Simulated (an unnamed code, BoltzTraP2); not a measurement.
# Carriers in BaO

How do electrons and holes move in BaO? Find the band edges, their curvature and the transport coefficients against doping.

Main program and level: unnamed code; DFT LDA, scalar-relativistic, plane waves, PAW.

Most raw output is cut from this account.

### 1. Starting point

The structure is hexagonal, space group P6_3/mmc (No. 194). The conventional cell has a = 3.819 Å, b = 3.819 Å, c = 6.654 Å, α = 90.00°, β = 90.00°, γ = 120.00°. Nearest to Ba lie 6 O at 2.76 Å. Nearest to O lie 6 Ba at 2.76 Å. Farther neighbours and most contacts between anions are not listed.

Coordinates:

```cif
data_structure
_symmetry_space_group_name_H-M 'P 1'
_symmetry_Int_Tables_number 1
_cell_length_a 3.8186
_cell_length_b 3.8186
_cell_length_c 6.6542
_cell_angle_alpha 90.000
_cell_angle_beta 90.000
_cell_angle_gamma 120.000
_cell_volume 84.03
loop_
_atom_site_label
_atom_site_type_symbol
_atom_site_fract_x
_atom_site_fract_y
_atom_site_fract_z
_atom_site_occupancy
Ba1 Ba 0.33333 0.66667 0.25000 1
Ba2 Ba 0.66667 0.33333 0.75000 1
O3 O 0.00000 0.00000 0.50000 1
O4 O 0.00000 0.00000 0.00000 1
```

### 2. A first look on a coarse mesh

A coarse mesh with broad smearing shows cheaply whether there is a gap and how far the cell is from rest. The later settings follow from it.

input.yaml reads:

```yaml
crystal:
  lattice:
    - [3.818633, 0.0, 0.0]
    - [-1.909317, 3.307034, 0.0]
    - [0.0, 0.0, 6.654199]
  atoms:
    - { symbol: Ba, position: [0.333333, 0.666667, 0.25] }
    - { symbol: Ba, position: [0.666667, 0.333333, 0.75] }
    - { symbol: O, position: [0.0, 0.0, 0.5] }
    - { symbol: O, position: [0.0, 0.0, 0.0] }
kpoints:
  mp_grid: { grid: [6, 6, 4] }
hamiltonian:
  xc: lda
scf:
  occupations: { method: gaussian, width: 0.1 }
output:
  forces: true
  stress: true
  eigenvalues: true
```

Run with:

```sh
$ dft run input.yaml --threads 2 --pin off --max-ram 5120MiB --backend cpu --events-out ev --progress --plain --runs-dir out
```

Wall time 1.5 s (2 threads of Arm Neoverse V2, shared host); peak memory 0.32 GiB.

This step gave:

* free energy: -12675.0903 eV
* pressure: -6.166 GPa
* energy per atom: -3168.7726 eV
* volume per atom: 21.01 Å³
* VBM k: 0, 0, 0
* CBM k: 0, -0.5, 0
* gap on the ground-state mesh: 2.399 eV
* direct gap on the ground-state mesh: 2.441 eV

The cell starts stretched (-6.2 GPa), and the mesh shows a gap of 2.40 eV.

### 3. Relaxing the structure

Band edges move by tens of meV for each per cent of volume, so cell and ions are relaxed before anything is read from the bands.

input.yaml, the sections that differ from step 2:

```yaml
kpoints:
  mp_grid: { grid: [9, 9, 4] }
scf:
  occupations: { method: gaussian, width: 0.02 }
relax:
  adjacent_minimum: "off"
  f_tol: 0.005
  max_steps: 80
  cell: { stress_tol: 0.05 }
# crystal, hamiltonian, output: as in step 2
```

Run time: 12 s. Hardware: 2 threads; peak memory 0.37 GiB; 24 s of CPU time.

The steps of the relaxation:

| step | energy less that of the first step (eV) | largest force component (eV/Å) | pressure (GPa) | volume (Å³) |
| --- | --- | --- | --- | --- |
| 1 | 0.0000 | 0.0000 | -6.17 | 84.03 |
| 2 | -0.0975 | 0.0000 | 5.71 | 72.72 |
| 3 | -0.1573 | 0.0000 | -0.67 | 77.69 |
| 4 | -0.1591 | 0.0000 | -0.14 | 77.28 |
| 5 | -0.1607 | 0.0000 | -0.01 | 77.13 |
| 6* | -0.1491 | 0.0000 | -0.28 | 77.13 |
| 7 | -0.1500 | 0.0000 | -0.01 | 76.88 |
| 8* | -0.1494 | 0.0000 | -0.01 | 76.88 |

Relaxation steps marked * repeat the geometry before them on a plane-wave basis chosen anew for their cell, so energy and pressure can jump there.

Forces are held to the 24 operations that the run works with; a distortion that breaks them can't arise in this run.

| conventional cell, symmetrised | before | after | change |
| --- | --- | --- | --- |
| a (Å) | 3.819 | 3.703 | -3.0 % |
| b (Å) | 3.819 | 3.703 | -3.0 % |
| c (Å) | 6.654 | 6.472 | -2.7 % |
| volume (Å³/atom) | 21.01 | 19.22 | -8.5 % |

Final coordinates:

```xyz
4
Lattice="3.7035 0.0000 0.0000 -1.8517 3.2073 0.0000 0.0000 0.0000 6.4722" Properties=species:S:1:pos:R:3 pbc="T T T"
Ba    0.0000    2.1382    1.6180
Ba    1.8517    1.0691    4.8541
O     0.0000    0.0000    3.2361
O     0.0000    0.0000    0.0000
```

Numbers from this step:

```yaml
free_energy: -12675.2396 eV
pressure: -0.01472 GPa
energy_per_atom: -3168.8099 eV
volume_per_atom: 19.22 Å³
vbm_k: 0.3333, 0.3333, -0.5
cbm_k: 0, 0.4444, 0
gap_on_the_ground_state_mesh: 2.413 eV
direct_gap_on_the_ground_state_mesh: 2.454 eV
```

The relaxation ends with a pressure of -0.01 GPa.

### 4. Relaxation

This relaxation starts from the cell in which the run before ended, with a plane-wave basis chosen for that cell.

input.yaml, the sections that differ from step 3:

```yaml
crystal:
  lattice:
    - [3.703490949, 2.8e-07, 0.0]
    - [-1.8517457169, 3.2073171045, 0.0]
    - [0.0, 0.0, 6.4721993917]
  atoms:
    - { symbol: Ba, position: [0.3333333333, 0.6666666667, 0.25] }
    - { symbol: Ba, position: [0.6666666667, 0.3333333333, 0.75] }
    - { symbol: O, position: [0.0, 0.0, 0.5] }
    - { symbol: O, position: [0.0, 0.0, 0.0] }
# kpoints, hamiltonian, scf, output, relax: as in step 3
```

Run time: 3.4 s. Hardware: 2 threads; peak memory 0.35 GiB; 6.6 s of CPU time.

Little changed from the start: no atom moved by 0.005 Å and no cell edge by 0.1 %.

### 5. Tight relaxation

The runs that follow take small differences, which need a base closer to rest than an ordinary relaxation gives.

Edit input.yaml of step 4 so:

```diff
@@ -2,3 +2,3 @@
   lattice:
-    - [3.703490949, 2.8e-07, 0.0]
+    - [3.703490949, 2.799e-07, 0.0]
     - [-1.8517457169, 3.2073171045, 0.0]
@@ -15,3 +15,3 @@
 scf:
-  occupations: { method: gaussian, width: 0.02 }
+  occupations: { method: fixed }
 output:
@@ -20,6 +20,10 @@
   eigenvalues: true
+  write_density: true
+  write_potential: true
+  elf: true
+  volumetric_format: npy
 relax:
   adjacent_minimum: "off"
-  f_tol: 0.005
-  max_steps: 80
-  cell: { stress_tol: 0.05 }
+  f_tol: 0.001
+  max_steps: 60
+  cell: { stress_tol: 0.01 }
```

It took 6.3 s on 2 threads; peak memory 0.35 GiB.

Little changed from the start: no atom moved by 0.005 Å and no cell edge by 0.1 %.

Numbers from this step:

```
pressure : -9.43e-4 GPa
```

Electrostatic potential energy in the ac plane at fractional y = 0.000, with atoms of O within 0.2 Å of it. With pseudopotentials it is smooth inside the atoms' cores, unlike the true potential.

Ten even steps from '_' (-30 eV) to '@' (14 eV), each cell a mean:
```
____==@@@@@@@@@@@@@@@@%%--__
::==%%@@@@@@@@@@@@@@@@@@##--
%%@@@@@@@@%%%%%%%%@@@@@@@@%%
@@@@@@@@%%%%######%%%%@@@@@@
@@@@@@@@%%##******##%%@@@@@@
@@@@@@%%%%##**++**##%%@@@@@@
@@@@@@@@%%##******##%%@@@@@@
@@@@@@@@%%########%%%%@@@@@@
@@@@@@@@@@%%%%%%%%%%@@@@@@@@
==++%%@@@@@@@@%%@@@@@@@@%%++
__..++@@@@@@@@@@@@@@@@@@==__
____--@@@@@@@@@@@@@@@@%%::__
____==@@@@@@@@@@@@@@@@%%--__
::==%%@@@@@@@@@@@@@@@@@@##--
%%@@@@@@@@%%%%%%%%@@@@@@@@%%
@@@@@@@@%%%%######%%@@@@@@@@
@@@@@@@@%%##******##%%@@@@@@
@@@@@@%%%%##**++**##%%@@@@@@
@@@@@@%%%%##******##%%@@@@@@
@@@@@@@@%%%%######%%%%@@@@@@
@@@@@@@@@@%%%%%%%%%%@@@@@@@@
--++%%@@@@@@@@%%@@@@@@@@%%++
__..++@@@@@@@@@@@@@@@@%%==__
____--@@@@@@@@@@@@@@@@%%::__
```
Columns run along a (3.7 Å; values clipped at the 3rd and 97th percentile), rows up along c (6.5 Å). Atoms in or near the plane, at fractional coordinates: O at (0.00, 0.50), O at (0.00, 0.00).

ELF in the ac plane at fractional y = 0.000, with atoms of O within 0.2 Å of it. It is the smooth field of the valence electrons, not physical close to the nuclei.

Ten even steps from '_' (0.03) to '@' (0.87), each cell a mean:
```
**%%@@##==..______..++%%@@##
%%@@%%**::________..--##@@@@
%%%%**--....----::....==##%%
++==::....==####**--....--++
::..____--**@@@@%%++::____..
______..==%%@@@@@@##--______
..______--##@@@@@@**::____..
==--..__::++%%%%##==..__::==
%%##++::..::====--....--**%%
@@@@%%++::__......__::**%%@@
##%%@@##==..______..==%%@@%%
--**@@%%++..______::**@@%%**
++##@@%%==..______::++%%@@##
@@@@%%**::____..__..--##@@@@
%%%%**::....--==::....==##%%
**++--....==**##**--....--++
....____--##@@@@%%**::____..
______..==%%@@@@@@##--______
..______--##@@@@@@**::______
++==::__..==##%%##==....::==
%%##++::..::==++--....--**##
@@@@%%++::__......__::**%%@@
**%%@@##==..______..++%%@@%%
--**@@%%++..______::**@@%%**
```
Columns run along a (3.7 Å), rows up along c (6.5 Å). Atoms in or near the plane, at fractional coordinates: O at (0.00, 0.50), O at (0.00, 0.00).

Valence density in the ac plane at fractional y = 0.000, with atoms of O within 0.2 Å of it. It is the smooth field of the valence electrons, not physical close to the nuclei.

Values in e/Å³, 24 rows by 14 columns, each cell a mean:
```
6.0 4.4 1.9 0.6 0.2 0.1 0.1 0.1 0.1 0.1 0.3 0.9 2.5 4.9
3.0 2.2 1.0 0.4 0.2 0.1 0.1 0.1 0.1 0.1 0.2 0.5 1.3 2.4
1.0 0.7 0.5 0.2 0.2 0.2 0.2 0.2 0.2 0.2 0.2 0.3 0.5 0.8
0.3 0.3 0.2 0.2 0.2 0.3 0.3 0.4 0.3 0.2 0.2 0.2 0.2 0.3
0.1 0.1 0.1 0.1 0.2 0.3 0.5 0.5 0.4 0.3 0.2 0.1 0.1 0.1
0.1 0.1 0.1 0.1 0.2 0.4 0.6 0.6 0.5 0.4 0.2 0.1 0.1 0.1
0.1 0.1 0.1 0.1 0.2 0.4 0.5 0.6 0.5 0.3 0.2 0.1 0.1 0.1
0.2 0.2 0.2 0.2 0.2 0.3 0.4 0.4 0.4 0.3 0.2 0.1 0.2 0.2
0.7 0.6 0.4 0.2 0.2 0.2 0.2 0.2 0.2 0.2 0.2 0.3 0.4 0.6
2.2 1.6 0.8 0.3 0.2 0.1 0.1 0.1 0.1 0.1 0.2 0.5 1.0 1.8
5.3 3.8 1.7 0.5 0.2 0.1 0.1 0.1 0.1 0.1 0.3 0.8 2.2 4.3
7.2 5.4 2.4 0.7 0.3 0.1 0.1 0.1 0.1 0.1 0.3 1.0 3.1 6.0
6.2 4.5 2.0 0.6 0.2 0.1 0.1 0.1 0.1 0.1 0.3 0.9 2.6 5.1
2.9 2.1 1.0 0.4 0.2 0.1 0.1 0.1 0.1 0.1 0.2 0.5 1.2 2.3
0.9 0.7 0.4 0.2 0.2 0.2 0.2 0.2 0.2 0.2 0.2 0.3 0.5 0.8
0.3 0.3 0.2 0.2 0.2 0.2 0.3 0.3 0.3 0.2 0.2 0.2 0.2 0.3
0.1 0.1 0.1 0.1 0.2 0.4 0.5 0.5 0.5 0.3 0.2 0.1 0.1 0.1
0.1 0.1 0.1 0.1 0.2 0.4 0.6 0.6 0.5 0.4 0.2 0.1 0.1 0.1
0.1 0.1 0.1 0.1 0.2 0.4 0.5 0.6 0.5 0.3 0.2 0.1 0.1 0.1
0.2 0.2 0.2 0.2 0.2 0.3 0.4 0.4 0.3 0.2 0.2 0.2 0.2 0.2
0.6 0.5 0.3 0.2 0.2 0.2 0.2 0.2 0.2 0.2 0.2 0.2 0.4 0.5
2.3 1.6 0.8 0.3 0.2 0.1 0.1 0.1 0.1 0.1 0.2 0.5 1.0 1.8
5.4 3.9 1.7 0.5 0.2 0.1 0.1 0.1 0.1 0.1 0.3 0.8 2.2 4.4
7.2 5.4 2.4 0.7 0.3 0.1 0.1 0.1 0.1 0.1 0.3 1.0 3.1 6.0
```
Columns run along a (3.7 Å), rows up along c (6.5 Å). Atoms in or near the plane, at fractional coordinates: O at (0.00, 0.50), O at (0.00, 0.00).

### 6. Bands over the whole zone

Transport needs the bands over the whole zone. They are solved at fixed density on 18×18×10 points, with empty bands.

input.yaml reads:

```yaml
crystal:
  lattice:
    - [3.7032111223, 2.799e-07, 0.0]
    - [-1.8516058035, 3.2070747675, 0.0]
    - [0.0, 0.0, 6.4720917579]
  atoms:
    - { symbol: Ba, position: [0.3333333333, 0.6666666667, 0.25] }
    - { symbol: Ba, position: [0.6666666667, 0.3333333333, 0.75] }
    - { symbol: O, position: [0.0, 0.0, 0.5] }
    - { symbol: O, position: [0.0, 0.0, 0.0] }
kpoints:
  mp_grid: { grid: [9, 9, 4] }
  band_path:
    path:
      - [[0.0, 0.0, 0.0], [0.5, 0.0, 0.0], [0.33333333, 0.33333333, 0.0], [0.0, 0.0, 0.0], [0.0, 0.0, 0.5], [0.5, 0.0, 0.5], [0.33333333, 0.33333333, 0.5], [0.0, 0.0, 0.5]]
      - [[0.5, 0.0, 0.5], [0.5, 0.0, 0.0]]
      - [[0.33333333, 0.33333333, 0.5], [0.33333333, 0.33333333, 0.0]]
    npoints: 8
hamiltonian:
  xc: lda
scf:
  occupations: { method: gaussian, width: 0.01 }
  n_extra_bands: 10
output:
  eigenvalues: true
  boltztrap: { nscf_kmesh: [18, 18, 10] }
checkpoint:
  read: start.run
  write: ck
  compress: false
  write_wavefunctions: false
  write_every: 100000
```

Elapsed: 12 s, on 2 threads; peak memory 0.43 GiB.

Electronic bands along the path, in eV, zero at the Fermi level of the run; v1 is the highest filled band, c1 the lowest empty one:

| point | v4 | v3 | v2 | v1 | c1 | c2 | c3 | c4 |
| --- | --- | --- | --- | --- | --- | --- | --- | --- |
| Γ | -2.34 | -2.31 | -2.31 | -1.28 | 2.17 | 2.56 | 2.93 | 4.13 |
| halfway | -2.33 | -2.27 | -1.87 | -1.48 | 1.64 | 3.56 | 4.22 | 4.94 |
| M | -2.51 | -1.84 | -1.47 | -1.23 | 1.16 | 3.68 | 4.01 | 6.21 |
| halfway | -2.42 | -1.88 | -1.67 | -1.56 | 1.83 | 3.76 | 4.18 | 6.01 |
| K | -2.11 | -2.07 | -2.07 | -2.05 | 3.05 | 3.05 | 5.30 | 5.44 |
| halfway | -2.70 | -2.02 | -1.76 | -1.67 | 1.91 | 3.54 | 4.16 | 5.19 |
| Γ | -2.34 | -2.31 | -2.31 | -1.28 | 2.17 | 2.56 | 2.93 | 4.13 |
| halfway | -2.35 | -2.33 | -2.33 | -1.75 | 2.61 | 2.67 | 3.27 | 4.40 |
| A | -2.36 | -2.36 | -2.36 | -2.36 | 2.86 | 2.86 | 4.64 | 4.64 |
| halfway | -2.23 | -2.23 | -2.07 | -2.07 | 2.56 | 2.56 | 4.39 | 4.39 |
| L | -2.35 | -2.35 | -2.17 | -2.17 | 2.58 | 2.58 | 4.45 | 4.45 |
| halfway | -2.30 | -2.30 | -1.48 | -1.48 | 2.90 | 2.90 | 4.53 | 4.53 |
| H | -2.15 | -2.15 | -1.21 | -1.21 | 3.60 | 3.60 | 4.25 | 4.25 |
| halfway | -2.25 | -2.25 | -1.81 | -1.81 | 2.56 | 2.56 | 4.33 | 4.33 |
| A | -2.36 | -2.36 | -2.36 | -2.36 | 2.86 | 2.86 | 4.64 | 4.64 |
| jump to L | -2.35 | -2.35 | -2.17 | -2.17 | 2.58 | 2.58 | 4.45 | 4.45 |
| halfway | -2.55 | -2.07 | -1.68 | -1.58 | 1.62 | 3.44 | 4.01 | 5.38 |
| M | -2.51 | -1.84 | -1.47 | -1.23 | 1.16 | 3.68 | 4.01 | 6.21 |
| jump to H | -2.15 | -2.15 | -1.21 | -1.21 | 3.60 | 3.60 | 4.25 | 4.25 |
| halfway | -2.14 | -2.10 | -1.48 | -1.48 | 3.25 | 3.25 | 4.82 | 4.82 |
| K | -2.11 | -2.07 | -2.07 | -2.05 | 3.05 | 3.05 | 5.30 | 5.44 |

The path shows an indirect gap of 2.37 eV (valence top at H, conduction bottom at M). The least direct gap is 2.39 eV.

### 7. Curvature at the band edges

Central differences along 13 directions give the curvature at each extremum. Two step lengths are used, which the caption names.

input.yaml, the sections that differ from step 6:

```yaml
kpoints:
  mp_grid: { grid: [9, 9, 4] }
output:
  eigenvalues: true
  eigenstates:
    kpoints:
      - [0.0, -0.5, 0.0]
      - [0.004715075, -0.502357538, 0.0]
      - [0.0, -0.495916626, 0.0]
      - [0.0, -0.5, 0.008240523]
      - [0.003334062, -0.498779649, 0.0]
      - [0.003334061, -0.504554413, 0.0]
      - [0.003334061, -0.501667031, 0.00582693]
      - [0.003334061, -0.501667031, -0.00582693]
      [... 151 more points cut here ...]
# crystal, hamiltonian, scf, checkpoint: as in step 6
```

Wall time 9 s (2 threads); peak memory 0.39 GiB.

Numbers from this step:

```
gap                             : 2.365 eV
least direct gap at the extrema : 2.386 eV
```

Principal masses from central differences at 0.008 and 0.03 1/Å; none where several bands meet, where no mass tensor could be fitted or where the gap at the point is too small for a parabola. Band extrema:

| band | point | k1 | k2 | k3 | valleys in the zone | degeneracy | E - E_VBM (eV) | direct gap there (eV) | m1 (m_e) | m2 (m_e) | m3 (m_e) | DOS mass of one valley (m_e) | conductivity mass (m_e) | non-parabolicity (1/eV) |
| --- | --- | --- | --- | --- | --- | --- | --- | --- | --- | --- | --- | --- | --- | --- |
| conduction | M | 0 | -0.5 | 0 | 3 | 1 | 2.365 | 2.386 | 0.414 | 0.43 | 0.905 | 0.544 | 0.513 | - |
| valence | H | 0.3333 | 0.3333 | -0.5 | 2 | 2 | 0 | 4.803 | - | - | - | - | - | - |
| valence | M | 0 | -0.5 | 0 | 3 | 1 | -0.0207 | 2.386 | 0.572 | 0.833 | 2.06 | 0.993 | 0.873 | - |

Cartesian directions of the cell. Directional masses, by row:

| band | point | branch from the edge | offset from the edge (eV) | m along 100 (m_e) | m along 010 (m_e) | m along 001 (m_e) | m along 110 (m_e) | m along 101 (m_e) | m along 011 (m_e) | m along 111 (m_e) |
| --- | --- | --- | --- | --- | --- | --- | --- | --- | --- | --- |
| conduction | M | 1 | 0 | 0.414 | 0.906 | 0.431 | 0.567 | 0.422 | 0.583 | 0.513 |
| valence | H | 1 | 0 | 1.27 | 1.27 | 0.793 | 1.27 | 2.01 | 2 | 2.21 |
| valence | H | 2 | 0 | 1.27 | 1.27 | 0.793 | 1.27 | 0.65 | 0.649 | 0.699 |
| valence | M | 1 | 0 | 0.838 | 2.09 | 0.57 | 1.16 | 0.679 | 0.896 | 0.877 |

Band alignment, in eV, zero at the valence-band maximum:

|  | energy (eV) |
| --- | --- |
| conduction M | 2.37 |
| valence H | 0.00 |
| valence H | 0.00 |
| valence M | -0.02 |

The refined gap is 2.365 eV, 48 meV under the value on the ground-state mesh, which misses an extremum. Spin–orbit coupling is left out, and with these heavy atoms it can move the edges and change the masses.

(Part 1 of 2 ends here.)

[Launcher and loader lines and one remark on files are left out of these logs.]

[Logs are printed without paths, hosts, clocks, repeated set-up lines and the standing remarks that a program may print on its own settings, such as how far it seeks lower states.]

[Hosts, paths, dates, database ids (printed as entryN), source tags and the programs' standing remarks are cut or masked in the printed files.]
